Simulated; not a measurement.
# Li2ZrN2 (model structure) sheet: optical absorption

Wanted: the polarisability per area and the absorbance of a Li2ZrN2 (model structure) sheet. The cell was made here by substitution or stacking, whether or not such a phase is known.

Program: an electronic-structure code. Level of theory: DFT, PBE, plane-wave PAW, default files, scalar-relativistic, independent-particle optical response without local fields. Results are calculated unless marked as measured.

This is a report of a sequence of runs, with most program output left out.

### Step 1. Set-up

The cell holds 5 atoms: 1 Zr, 2 N and 2 Li. Cell: a = 5.202 Å, b = 3.003 Å, c = 33.125 Å, α = 90.0°, β = 90.0°, γ = 150.0°. All Na replaced by Li in a single layer of Na2ZrN2. Vacuum lies along c. The height across the vacuum is the one that the program set for its solve, not the one typed.

### Step 2. Relaxation

The structure was built or cut out here, so it is relaxed before any spectrum is computed.

This step: DFT, PBE, plane-wave PAW, default files, scalar-relativistic, relaxation.

input.yaml reads:

```yaml
crystal:
  lattice:
    - [5.20213125, 0.0, 0.0]
    - [-2.60106563, 1.50172594, 0.0]
    - [0.0, 0.0, 21.21167736]
  atoms:
    - { symbol: Zr, position: [0.0, 0.0, 0.5] }
    - { symbol: "N", position: [0.66666667, 0.0, 0.54923224] }
    - { symbol: "N", position: [0.33333333, 0.0, 0.45076776] }
    - { symbol: Li, position: [0.33333333, 0.0, 0.60990181] }
    - { symbol: Li, position: [0.66666667, 0.0, 0.39009819] }
  periodic: [true, true, false]
kpoints:
  mp_grid: { grid: [17, 17, 1] }
scf:
  occupations: { method: fermi_dirac, width: 0.05 }
hamiltonian:
  xc: pbe
  pseudopotentials: { kind: paw }
output:
  forces: true
  stress: true
relax:
  f_tol: 0.02
  max_steps: 50
  cell: {}
```

Launch:

```sh
$ dft run input.yaml --threads 4 --pin off --max-ram 8192MiB --backend cpu --events-out ev --progress --plain --runs-dir out
```

Wall time 23 s (4 threads of Intel Xeon Platinum 8375C at 2.90GHz (Ice Lake), shared host); peak memory 0.97 GiB.

With the open boundary the program solves in a cell lengthened to 33.1 Å along the normal; volumes below are of that cell.

The steps of the relaxation:

| step | energy less that of the first step (eV) | largest force component (eV/Å) | volume (Å³) |
| --- | --- | --- | --- |
| 1 | 0.0000 | 6.1994 | 258.78 |
| 2 | -2.3127 | 1.4517 | 284.59 |
| 3 | -2.5636 | 0.4606 | 298.61 |
| 4 | -2.5934 | 0.0652 | 297.76 |
| 5 | -2.5954 | 0.0391 | 300.37 |
| 6 | -2.5956 | 0.0134 | 300.31 |
| 7* | -2.6385 | 0.0176 | 300.31 |
| 8 | -2.6390 | 0.0016 | 301.93 |
| 9 | -2.6390 | 0.0005 | 302.07 |
| 10* | -2.6396 | 0.0004 | 302.07 |

Relaxation steps marked * repeat the geometry before them on a plane-wave basis chosen anew for their cell, so energy and pressure can jump there.

The run keeps the 12 symmetry operations that it works with, so distortions that break them were not tested.

| cell as run | before | after | change |
| --- | --- | --- | --- |
| a (Å) | 5.202 | 5.620 | +8.0 % |
| b (Å) | 3.003 | 3.245 | +8.0 % |

The atoms that moved most (Å, along periodic axes as changes of fractional coordinates times the final cell, across vacuum about the mean position):

| atom | dx | dy | dz | length |
| --- | --- | --- | --- | --- |
| Li5 | 0.000 | 0.000 | 0.239 | 0.239 |
| Li4 | 0.000 | 0.000 | -0.239 | 0.239 |
| N2 | 0.000 | 0.000 | 0.186 | 0.186 |
| N3 | 0.000 | 0.000 | -0.186 | 0.186 |

The relaxed structure:

```xyz
5
Lattice="5.6205 0.0000 0.0000 -2.8102 1.6225 0.0000 0.0000 0.0000 33.1248" Properties=species:S:1:pos:R:3
Zr    0.0000    0.0000   10.6058
N     3.7470    0.0000   11.8358
N     1.8735    0.0000    9.3759
Li    1.8735    0.0000   12.6982
Li    3.7470    0.0000    8.5135
```

The relaxation ends with a largest force component of 4.3e-4 eV/Å.

### Step 3. Ground state and bands

The self-consistent density comes first; it also tells whether there is a gap, which decides the occupations and the need for a Drude term.

This step: DFT, PBE, plane-wave PAW, default files, scalar-relativistic, ground state.

The cell differs from the one that the last finished run ended in (c 33.125 → 19.180 Å).

input.yaml reads:

```yaml
crystal:
  lattice:
    - [5.6204857503, 9.4e-09, 0.0]
    - [-2.8102428778, 1.6224944758, 0.0]
    - [0.0, 0.0, 19.18]
  atoms:
    - { symbol: Zr, position: [0.0, 0.0, 0.5] }
    - { symbol: "N", position: [0.6666666667, 0.0, 0.5641271231] }
    - { symbol: "N", position: [0.3333333333, 0.0, 0.4358728769] }
    - { symbol: Li, position: [0.3333333333, 0.0, 0.6090903812] }
    - { symbol: Li, position: [0.6666666667, 0.0, 0.3909096188] }
kpoints:
  mp_grid: { grid: [16, 16, 1] }
  band_path:
    path:
      - [0.0, 0.0, 0.0]
      - [-0.5, 0.0, 0.0]
      - [0.0, -0.33333333, 0.0]
      - [0.0, 0.0, 0.0]
    npoints: 20
scf:
  occupations: { method: fermi_dirac, width: 0.05 }
  n_extra_bands: 9
hamiltonian:
  xc: pbe
  pseudopotentials: { kind: paw }
output:
  forces: true
  stress: true
  populations: true
  write_bands: true
  write_density: true
  write_potential: true
  elf: true
  volumetric_format: npy
```

It took 2.8 s on 4 threads; peak memory 0.79 GiB; 10 s of CPU time.

This step gave:

* free energy: -5366.4131 eV
* Fermi energy: 1.638 eV
* gap by band count: 0.9184 eV
* electrons: 28
* symmetry operations: 12
* gap on the path: 0.9184 eV
* least direct gap on the path: 0.9184 eV

There is a gap, 0.92 eV on the path, so no carriers' term is needed.

The electronic bands at the labelled points (eV, zero at the Fermi level; v1 is the highest filled band, c1 the lowest empty one):

| point | v4 | v3 | v2 | v1 | c1 | c2 | c3 | c4 |
| --- | --- | --- | --- | --- | --- | --- | --- | --- |
| Γ | -3.08 | -1.88 | -0.46 | -0.46 | 0.46 | 0.96 | 1.91 | 2.59 |
| halfway | -2.81 | -2.79 | -1.26 | -1.06 | 1.42 | 1.63 | 2.35 | 3.09 |
| M | -2.97 | -2.91 | -1.31 | -1.22 | 1.35 | 4.22 | 4.74 | 4.90 |
| halfway | -2.88 | -2.58 | -2.15 | -1.48 | 2.20 | 4.18 | 4.40 | 5.06 |
| K | -3.56 | -2.27 | -2.27 | -2.04 | 3.15 | 3.89 | 3.89 | 5.77 |
| halfway | -3.17 | -2.36 | -2.10 | -0.98 | 1.79 | 2.00 | 2.97 | 3.08 |
| Γ | -3.08 | -1.88 | -0.46 | -0.46 | 0.46 | 0.96 | 1.91 | 2.59 |

ELF in the ca plane at fractional y = 0.000, with atoms of Zr and N and Li within 0.2 Å of it. It is the smooth field of the valence electrons, not physical close to the nuclei.

Values in units of 1e-1, 8 rows by 16 columns, each cell a mean:
```
0.0 0.0 0.0 0.0 0.0 0.2 0.4 0.9 1.7 6.6 4.4 2.4 1.2 0.4 0.1 0.0
0.0 0.0 0.0 0.0 0.0 0.1 0.2 1.4 0.9 2.1 5.7 7.3 4.1 1.3 0.2 0.0
0.0 0.0 0.0 0.0 0.0 0.1 0.3 8.9 1.0 3.0 5.8 6.7 5.4 2.1 0.3 0.0
0.0 0.0 0.0 0.0 0.0 0.2 0.5 2.3 4.2 2.5 7.0 6.8 3.5 1.2 0.2 0.0
0.0 0.0 0.0 0.0 0.1 0.8 3.3 6.7 7.2 4.6 2.6 3.3 1.5 0.2 0.1 0.0
0.0 0.0 0.0 0.0 0.1 1.1 3.9 7.3 5.3 5.1 1.0 5.1 3.1 0.1 0.1 0.0
0.0 0.0 0.0 0.0 0.1 0.5 2.1 5.3 5.9 4.0 1.7 0.8 0.3 0.2 0.1 0.0
0.0 0.0 0.0 0.0 0.0 0.2 0.6 1.3 2.3 5.8 4.8 0.9 0.6 0.3 0.1 0.0
```
Atoms in or near the plane, at fractional coordinates: Zr at (0.50, 0.00), N at (0.56, 0.67), N at (0.44, 0.33), Li at (0.61, 0.33), Li at (0.39, 0.67).

Valence density in the ca plane at fractional y = 0.000, with atoms of Zr and N and Li within 0.2 Å of it. It is the smooth field of the valence electrons, not physical close to the nuclei.

Ten steps, logarithmic in the rise over the least value, from '0' (0.0 e/Å³) to '9' (6.9 e/Å³), each cell a mean:
```
00000000000000000011237888632110000000000000
00000000000000000011225777533210000000000000
00000000000000000011223444455321000000000000
00000000000000000465222234677531000000000000
00000000000000001798411235788642100000000000
00000000000000000687322234788642000000000000
00000000000000000243332224566431000000000000
00000000000000000124554323343321000000000000
00000000000000000135776432222674000000000000
00000000000000001246887532114997100000000000
00000000000000001246887432213886000000000000
00000000000000000134665432222331000000000000
00000000000000000123344665322110000000000000
00000000000000000011236888632110000000000000
00000000000000000011237888731110000000000000
```
Atoms in or near the plane, at fractional coordinates: Zr at (0.50, 0.00), N at (0.56, 0.67), N at (0.44, 0.33), Li at (0.61, 0.33), Li at (0.39, 0.67).

### Step 4. Spectrum

With the density converged, the vertical transitions are summed over the zone.

This step: DFT, PBE, plane-wave PAW, default files, scalar-relativistic, independent-particle optical response without local fields.

input.yaml, the sections that differ from step 3:

```yaml
kpoints:
  mp_grid: { grid: [16, 16, 1] }
scf:
  occupations: { method: fixed }
output:
  optics:
    e_range: [0, 10]
    de: 0.05
    sigma: 0.1
    nscf_kmesh: { grid: [24, 24, 1] }
    bands: { spectra_wanted_up_to: 10 }
# crystal, hamiltonian: as in step 3
```

The job ended after 19 s (4 threads; peak memory 1.3 GiB; 72 s of CPU time).

Read-outs, printed or worked out from the files:

* static polarisability along x: 3.827 Å
* onset (0.5 % absorbance, or the direct gap if higher): 2.285 eV
* strongest absorbance peak: 7.690 eV
* peak absorbance: 22.28 %
* least direct gap on the mesh: 0.9173 eV
* bands summed: 41
* spectra valid up to: 14.44 eV
* program's estimate of the k-sum error in Im epsilon: 0.08 %
* electrons in the f-sum: 16.26

The absorbance of the free sheet, E ∥ x or y has structure finer than the step of the table below, so its rows give means over 0.25 eV, whole bins alone (the curve runs from 0 to 10 eV). Peaks (eV: height): 2.750: 15.7, 7.700: 22.3, 8.650: 17.8, 9.500: 12.9.

The absorbance of the free sheet, E ∥ x or y by photon energy; means over each step:

photon energy (eV), absorbance of the free sheet, E ∥ x or y (%) and a bar:
```
     0.50        0.0 
     0.75        0.0 
     1.00        0.0 
     1.25        0.0 
     1.50        0.0 
     1.75        0.1 
     2.00        0.2 
     2.25        0.6 #
     2.50        7.0 ##########
     2.75       14.1 ####################
     3.00        9.7 #############
     3.25        9.9 ##############
     3.50        9.2 #############
     3.75        7.2 ##########
     4.00        6.3 #########
     4.25        5.7 ########
     4.50        5.3 #######
     4.75        5.8 ########
     5.00        6.2 #########
     5.25        8.2 ###########
     5.50        7.8 ###########
     5.75        7.3 ##########
     6.00        8.7 ############
     6.25        9.0 ############
     6.50        7.6 ###########
     6.75        7.4 ##########
     7.00       10.6 ###############
     7.25       14.5 ####################
     7.50       17.8 #########################
     7.75       21.7 ##############################
     8.00       18.2 #########################
     8.25       13.6 ###################
     8.50       15.6 ######################
     8.75       15.9 ######################
     9.00       11.1 ###############
     9.25       10.0 ##############
     9.50       12.1 #################
     9.75        8.5 ############
```

The Im polarisability per area, E ∥ x or y by photon energy; read off at these points:

photon energy (eV), Im polarisability per area, E ∥ x or y (Å) and a bar:
```
    0.750        0.0 
    1.000        0.1 
    1.250        0.0 
    1.500        0.0 
    1.750        0.1 
    2.000        0.1 
    2.250        0.3 #
    2.500        4.8 #############
    2.750       10.7 ##############################
    3.000        5.1 ##############
    3.250        5.3 ###############
    3.500        4.6 #############
    3.750        3.2 #########
    4.000        2.6 #######
    4.250        2.2 ######
    4.500        1.9 #####
    4.750        2.1 ######
    5.000        2.0 ######
    5.250        2.8 ########
    5.300        2.9 ########
    5.500        2.4 #######
    5.750        2.1 ######
    6.000        2.6 #######
    6.250        2.6 #######
    6.500        1.9 #####
    6.750        1.9 #####
    7.000        2.6 #######
    7.250        3.7 ##########
    7.500        4.5 #############
    7.700        6.0 #################
    7.750        5.8 ################
    8.000        4.5 #############
    8.250        2.9 ########
    8.500        3.4 ##########
    8.650        4.0 ###########
    8.750        3.6 ##########
    9.000        2.2 ######
    9.250        1.8 #####
    9.500        2.5 #######
    9.750        1.5 ####
   10.000        1.1 ###
```

Re polarisability per area, E ∥ x or y against photon energy:

| photon energy (eV) | Re polarisability per area, E ∥ x or y (Å) |
| --- | --- |
| 0.0 | 3.83 |
| 0.5 | 3.90 |
| 1.0 | 4.14 |
| 1.5 | 4.62 |
| 2.0 | 5.78 |
| 2.5 | 10.7 |
| 3.0 | 1.71 |
| 3.5 | 0.155 |
| 4.0 | 0.575 |
| 4.5 | 1.01 |
| 5.0 | 1.53 |
| 5.5 | 0.926 |
| 6.0 | 1.29 |
| 6.5 | 1.11 |
| 7.0 | 2.99 |
| 7.5 | 2.40 |
| 8.0 | -1.90 |
| 8.5 | -0.725 |
| 9.0 | -1.99 |
| 9.5 | -1.69 |
| 10.0 | -1.57 |

### Step 5. Static response with local fields

A static field by perturbation theory: the induced potential is included, and the Born charges come with it.

This step: DFT, PBE, plane-wave PAW, default files, scalar-relativistic, static field response by perturbation theory with local fields.

input.yaml, the sections that differ from step 4:

```yaml
crystal:
  lattice:
    - [5.6204857503, 9.4e-09, 0.0]
    - [-2.8102428778, 1.6224944758, 0.0]
    - [0.0, 0.0, 19.18]
  atoms:
    - { symbol: Zr, position: [0.0, 0.0, 0.5] }
    - { symbol: "N", position: [0.6666666667, 0.0, 0.5641271231] }
    - { symbol: "N", position: [0.3333333333, 0.0, 0.4358728769] }
    - { symbol: Li, position: [0.3333333333, 0.0, 0.6090903812] }
    - { symbol: Li, position: [0.6666666667, 0.0, 0.3909096188] }
  periodic: [true, true, false]
dielectric: {}
# kpoints, scf, hamiltonian: as in step 4
# output: removed
```

Wall time 62 s (4 threads); peak memory 2.6 GiB; 3.9 min of CPU time.

Read-outs, printed or worked out from the files:

| Property | Result |
| --- | --- |
| static polarisability along x | 3.763 Å |

Polarisability per area with local fields (Å):

```
3.76 0.00 0.00
0.00 3.76 0.00
0.00 0.00 0.53
```

Diagonal elements. Born, by row:

| atom | Z*xx (e) | Z*yy (e) | Z*zz (e) |
| --- | --- | --- | --- |
| Zr1 | 6.165 | 6.165 | 0.323 |
| N2 | -3.83 | -3.83 | -0.306 |
| N3 | -3.83 | -3.83 | -0.306 |
| Li4 | 0.747 | 0.747 | 0.144 |
| Li5 | 0.747 | 0.747 | 0.144 |

The principal values of the polarisability per area with local fields are 0.53, 3.76 and 3.76 Å.

### Step 6. What came out

| Quantity | Value |
| --- | --- |
| gap on the path | 0.918 eV |
| least direct gap on the path | 0.918 eV |
| static polarisability along x | 3.83 Å |
| onset (0.5 % absorbance, or the direct gap if higher) | 2.28 eV |
| strongest absorbance peak | 7.69 eV |
| peak absorbance | 22.3 % |
| static polarisability along x (static response with local fields) | 3.76 Å |

At this level (PBE, independent particles) the Li2ZrN2 sheet has a static in-plane polarisability of 3.83 Å (3.76 Å with local fields) and absorbs 0.4 % of green light at normal incidence. The gap on the path is direct, 0.92 eV. The absorbance passes 0.5 % only at 2.28 eV, 1.37 eV above the least direct gap: the lowest transitions are weak or forbidden for this polarisation, or few states take part. In the base run the highest peak of the absorbance is 22.3 % of normally incident light, at 7.69 eV (E ∥ x, up to 10 eV). With local fields and the functional's kernel the static response is 3.76 against 3.83 for independent particles (-2 %). In the base spectrum excitons and phonon-assisted transitions are missing, and so are local fields; PBE gaps are as a rule too small, which pulls the onset down and the polarisability up. In the base run ε includes the program's bounded estimate of what the bands above those summed add. In the base run the cell is 19.2 Å high, and the in-plane polarisability is (ε − 1) times that height over 4π; a run in another cell uses its own height.

[Logs are printed without paths, hosts, clocks, repeated set-up lines and the standing remarks that a program may print on its own settings, such as how far it seeks lower states.]

[Hosts, paths, dates, database ids (printed as entryN), source tags and the programs' standing remarks are cut or masked in the printed files.]
